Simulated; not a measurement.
## Cost against accuracy in the optics of BAs

Aim: to see which settings the spectrum of BAs depends on, and what each costs.

Program: an electronic-structure code. Level of theory: DFT, PBE, plane-wave PAW, default files, scalar-relativistic, independent-particle optical response without local fields. Results are calculated unless marked as measured.

Most raw output is cut from this account.

## Step 1: Set-up

It takes space group F-43m (No. 216, cubic). The conventional cell has a = 4.777 Å, b = 4.777 Å, c = 4.777 Å, α = 90.00°, β = 90.00°, γ = 90.00°. Nearest to As lie 4 B at 2.07 Å. Nearest to B lie 4 As at 2.07 Å. Farther neighbours are not listed.

## Step 2: Spectrum

With the density converged, the vertical transitions are summed over the zone.

Contents of input.yaml:

```yaml
crystal:
  lattice:
    - [0.0, 2.3885, 2.3885]
    - [2.3885, 0.0, 2.3885]
    - [2.3885, 2.3885, 0.0]
  atoms:
    - { symbol: As, position: [0.75, 0.75, 0.75] }
    - { symbol: B, position: [0.0, 0.0, 0.0] }
kpoints:
  mp_grid: { grid: [8, 8, 8] }
scf:
  occupations: { method: fixed }
hamiltonian:
  xc: pbe
  pseudopotentials: { kind: paw }
output:
  optics:
    e_range: [0, 20]
    de: 0.05
    sigma: 0.1
    nscf_kmesh: { grid: [12, 12, 12] }
    bands: { spectra_wanted_up_to: 20 }
```

Started as:

```sh
$ dft run input.yaml --threads 4 --pin off --max-ram 8192MiB --backend cpu --events-out ev --progress --plain --runs-dir out
```

Elapsed: 5.5 s, on 4 threads of Arm Neoverse V2, shared host; peak memory 0.59 GiB.

This step gave:

- electronic dielectric constant ε∞, mean over x, y and z (by symmetry where fewer were run): 10.10
- absorption onset, first axis (α over 10⁴ cm⁻¹, or the direct gap if that lies higher): 3.281 eV
- main peak of Im epsilon, first axis: 5.589 eV
- photocurrent from vertical transitions in a film 500 nm thick on a perfect mirror (two passes), AM1.5G, no front reflection, all carriers collected: 0.8648 mA/cm²
- least direct gap on the mesh: 3.281 eV
- bands summed: 25
- spectra valid up to: 30.98 eV
- program's estimate of the k-sum error in Im epsilon: 0.19 %
- electrons in the f-sum: 8.542

The Im ε, any direction has structure finer than the step of the table below, so its rows give means over 1 eV, whole bins alone (the curve runs from 0 to 20 eV). Peaks (eV: height): 5.6: 48.4.

Table of Im ε, any direction by photon energy; means over each step:

photon energy (eV), Im ε, any direction and a bar:
```
        2        0.0 
        3        0.6 #
        4        8.9 ###########
        5       19.8 ########################
        6       24.7 ##############################
        7       11.8 ##############
        8        6.1 #######
        9        3.5 ####
       10        2.2 ###
       11        1.8 ##
       12        1.4 ##
       13        1.2 #
       14        0.9 #
       15        0.7 #
       16        0.5 #
       17        0.5 #
       18        0.4 #
       19        0.4
```

## Step 3: Spin-orbit coupling

Does spin-orbit coupling matter here? It needs spinor wave functions, so it costs several times more.

This step: DFT, PBE, plane-wave PAW, default files, with spin-orbit coupling, independent-particle optical response without local fields.

Changes to input.yaml since step 2:

```diff
@@ -14,3 +14,6 @@
   xc: pbe
-  pseudopotentials: { kind: paw }
+  pseudopotentials: { kind: paw_fr }
+magnetization:
+  noncollinear: true
+  spin_orbit: true
 output:
```

The job ended after 30 s (4 threads; peak memory 1 GiB; 2 min of CPU time).

Numbers from this step:

- absorption onset, first axis (α over 10⁴ cm⁻¹, or the direct gap if that lies higher): 3.104 eV
- photocurrent from vertical transitions in a film 500 nm thick on a perfect mirror (two passes), AM1.5G, no front reflection, all carriers collected: 1.362 mA/cm²
- least direct gap on the mesh: 3.075 eV
- bands summed: 49
- spectra valid up to: 30.93 eV
- program's estimate of the k-sum error in Im epsilon: 0.17 %
- electrons in the f-sum: 8.503

The Im ε has structure finer than the step of the table below, so its rows give means over 1 eV, whole bins alone (the curve runs from 0 to 20 eV). Peaks (eV: height): base run 5.6: 48.4; spin-orbit coupling 5.6: 48.2.

The runs together. Im ε against photon energy; means over each step:

| photon energy (eV) | base run | spin-orbit coupling |
| --- | --- | --- |
| 2 | 0 | 0 |
| 3 | 0.638 | 0.717 |
| 4 | 8.85 | 8.82 |
| 5 | 19.8 | 19.7 |
| 6 | 24.7 | 24.7 |
| 7 | 11.8 | 11.7 |
| 8 | 6.09 | 6.10 |
| 9 | 3.49 | 3.49 |
| 10 | 2.22 | 2.22 |
| 11 | 1.76 | 1.76 |
| 12 | 1.36 | 1.36 |
| 13 | 1.15 | 1.15 |
| 14 | 0.886 | 0.887 |
| 15 | 0.731 | 0.730 |
| 16 | 0.546 | 0.548 |
| 17 | 0.488 | 0.488 |
| 18 | 0.414 | 0.414 |
| 19 | 0.384 | 0.384 |

ε∞ stays at 10.1, the least direct gap goes from 3.28 to 3.08 eV, the onset goes from 3.28 to 3.10 eV and the main peak stays at 5.59 eV, at 5.5 times the base run's time.

## Step 4: Static response with local fields, r2SCAN

A static field by perturbation theory: the induced potential is included, and the Born charges come with it.

This step: DFT, r2SCAN, plane-wave PAW, default files, scalar-relativistic, static field response by perturbation theory with local fields.

input.yaml, the sections that differ from step 3:

```yaml
hamiltonian:
  xc: r2scan
  pseudopotentials: { kind: paw }
dielectric: {}
# crystal, kpoints, scf: as in step 3
# magnetization: removed
# output: removed
```

It took 17 s on 4 threads; peak memory 0.61 GiB; 62 s of CPU time.

Read-outs, printed or worked out from the files:

- electronic dielectric constant ε∞, mean over x, y and z (by symmetry where fewer were run): 9.302

ε∞ with local fields:

```
9.30 0.00 0.00
0.00 9.30 0.00
0.00 0.00 9.30
```

Diagonal elements. Born, by row:

| atom | Z*xx (e) | Z*yy (e) | Z*zz (e) |
| --- | --- | --- | --- |
| As1 | 0.385 | 0.385 | 0.385 |
| B2 | -0.385 | -0.385 | -0.385 |

The ε∞ with local fields is isotropic, 9.30.

## Step 5: All-electron LAPW

The same functional with all electrons and no frozen core.

This step: DFT, PBE, all-electron LAPW, scalar-relativistic, independent-particle optical response without local fields.

input.yaml, the sections that differ from step 4:

```yaml
hamiltonian:
  xc: pbe
  pseudopotentials: { kind: all_electron, lapw: {} }
output:
  optics:
    e_range: [0, 20]
    de: 0.05
    sigma: 0.1
    nscf_kmesh: { grid: [14, 14, 14] }
    bands: { spectra_wanted_up_to: 20 }
# crystal, kpoints, scf: as in step 4
# dielectric: removed
```

Run time: 8.8 s. Hardware: 4 threads; peak memory 0.36 GiB; 33 s of CPU time.

Read-outs, printed or worked out from the files:

```
electronic dielectric constant ε∞, mean over x, y and z (by symmetry where fewer were run) : 10.07
least direct gap on the mesh                                                               : 3.284 eV
bands summed                                                                               : 35
spectra valid up to                                                                        : 37.90 eV
electrons in the f-sum                                                                     : 9.693
```

The sum runs over mesh points 0.16 Å⁻¹ apart with no interpolation, so peaks are partly noise of the mesh and static values carry its error.

The Im ε has structure finer than the step of the table below, so its rows give means over 1 eV, whole bins alone (the curve runs from 0 to 20 eV). Peaks (eV: height): base run 5.6: 48.4; all-electron LAPW 5.0: 24.9, 5.5: 54.7, 6.3: 39.8.

The runs together. Table of Im ε by photon energy; means over each step:

| photon energy (eV) | base run | all-electron LAPW |
| --- | --- | --- |
| 2 | 0 | 0 |
| 3 | 0.638 | 0.472 |
| 4 | 8.85 | 9.45 |
| 5 | 19.8 | 20.2 |
| 6 | 24.7 | 25.7 |
| 7 | 11.8 | 9.60 |
| 8 | 6.09 | 6.77 |
| 9 | 3.49 | 3.40 |
| 10 | 2.22 | 1.96 |
| 11 | 1.76 | 1.94 |
| 12 | 1.36 | 1.22 |
| 13 | 1.15 | 1.17 |
| 14 | 0.886 | 0.869 |
| 15 | 0.731 | 0.783 |
| 16 | 0.546 | 0.517 |
| 17 | 0.488 | 0.481 |
| 18 | 0.414 | 0.405 |
| 19 | 0.384 | 0.378 |

ε∞ stays at 10.1 and the least direct gap stays at 3.28 eV, at 1.6 times the base run's time. This run lacks the estimate for the higher bands; the summed bands alone gave 10.1 in the other. Part of this change is the error of a sum at mesh points without interpolation, not the method.

## Step 6: Norm-conserving files

Norm-conserving potentials need a higher cutoff and treat the core region otherwise than PAW, so they check the potentials.

This step: DFT, PBE, plane waves, norm-conserving files, scalar-relativistic, independent-particle optical response without local fields.

input.yaml, the sections that differ from step 5:

```yaml
hamiltonian:
  xc: pbe
  pseudopotentials: { kind: nc }
output:
  optics:
    e_range: [0, 20]
    de: 0.05
    sigma: 0.1
    nscf_kmesh: { grid: [12, 12, 12] }
    bands: { spectra_wanted_up_to: 20 }
# crystal, kpoints, scf: as in step 5
```

Run time: 9.2 s. Hardware: 4 threads; peak memory 0.67 GiB.

This step gave:

- electronic dielectric constant ε∞, mean over x, y and z (by symmetry where fewer were run): 10.06
- absorption onset, first axis (α over 10⁴ cm⁻¹, or the direct gap if that lies higher): 3.287 eV
- main peak of Im epsilon, first axis: 5.594 eV
- photocurrent from vertical transitions in a film 500 nm thick on a perfect mirror (two passes), AM1.5G, no front reflection, all carriers collected: 0.8504 mA/cm²
- least direct gap on the mesh: 3.287 eV
- bands summed: 26
- spectra valid up to: 31.79 eV
- program's estimate of the k-sum error in Im epsilon: 0.19 %
- electrons in the f-sum: 9.460

The Im ε has structure finer than the step of the table below, so its rows give means over 1 eV, whole bins alone (the curve runs from 0 to 20 eV). Peaks (eV: height): base run 5.6: 48.4; norm-conserving files 5.6: 48.2.

The runs together. Im ε against photon energy; means over each step:

| photon energy (eV) | base run | norm-conserving files |
| --- | --- | --- |
| 2 | 0 | 0 |
| 3 | 0.638 | 0.613 |
| 4 | 8.85 | 8.74 |
| 5 | 19.8 | 19.5 |
| 6 | 24.7 | 24.6 |
| 7 | 11.8 | 11.8 |
| 8 | 6.09 | 6.05 |
| 9 | 3.49 | 3.45 |
| 10 | 2.22 | 2.19 |
| 11 | 1.76 | 1.73 |
| 12 | 1.36 | 1.33 |
| 13 | 1.15 | 1.13 |
| 14 | 0.886 | 0.864 |
| 15 | 0.731 | 0.711 |
| 16 | 0.546 | 0.529 |
| 17 | 0.488 | 0.470 |
| 18 | 0.414 | 0.399 |
| 19 | 0.384 | 0.369 |

ε∞ stays at 10.1, the least direct gap hardly moves (3.281 to 3.287 eV), the onset hardly moves (3.281 to 3.287 eV) and the main peak stays at 5.59 eV, at 1.7 times the base run's time.

## Step 7: The ladder

Missteps, static runs and runs along another axis are left out of this table.

Times are for 4 threads of Arm Neoverse V2, shared host. The series side by side:

| no. | run | least direct gap on the mesh (eV) | electronic dielectric constant ε∞, mean over x, y and z (by symmetry where fewer were run) | time | memory (GiB) |
| --- | --- | --- | --- | --- | --- |
| 1 | spectrum | 3.281 | 10.10 | 5.5 s | 0.59 |
| 2 | spin-orbit coupling | 3.075 | 10.10 | 30 s | 1.0 |
| 3 | all-electron LAPW (k not converged) | 3.284 | 10.07 | 8.8 s | 0.36 |
| 4 | norm-conserving files | 3.287 | 10.06 | 9.2 s | 0.67 |

## Step 8: Summary of results

```yaml
electronic_dielectric_constant_eps_infinity_mean_over_x_y_and_z_by_symmetry_where_fewer_were_run_independent_particles: 10.1
absorption_onset_first_axis_alpha_over_1e4_cm_minus1_or_the_direct_gap_if_that_lies_higher: 3.28 eV
main_peak_of_im_epsilon_first_axis: 5.59 eV
photocurrent_from_vertical_transitions_in_a_film_500_nm_thick_on_a_perfect_mirror_two_passes_am1p5g_no_front_reflection_all_carriers_collected: 0.865 mA/cm²
electronic_dielectric_constant_eps_infinity_mean_over_x_y_and_z_by_symmetry_where_fewer_were_run_static_response_with_local_fields_r2scan: 9.30
```

What this shows: ε∞ changes by under 1 % in “norm-conserving files”, “all-electron LAPW” and “spin-orbit coupling”. Lines 0.1 eV wide carry a tail of absorption under the direct gap, past the threshold already at 3.20 eV. Across the runs of step 7 the least direct gap on the mesh runs from 3.08 eV (spin-orbit coupling) to 3.29 eV (norm-conserving files), while the wall time spans a factor of 5.5. In the base spectrum excitons and phonon-assisted transitions are missing, and so are local fields; PBE gaps are as a rule too small, which pulls the onset down and ε∞ up. In the base run ε includes the program's bounded estimate of what the bands above those summed add.

[Logs are printed without paths, hosts, clocks, repeated set-up lines and the standing remarks that a program may print on its own settings, such as how far it seeks lower states.]

[Hosts, paths, dates, database ids (printed as entryN), source tags and the programs' standing remarks are cut or masked in the printed files.]
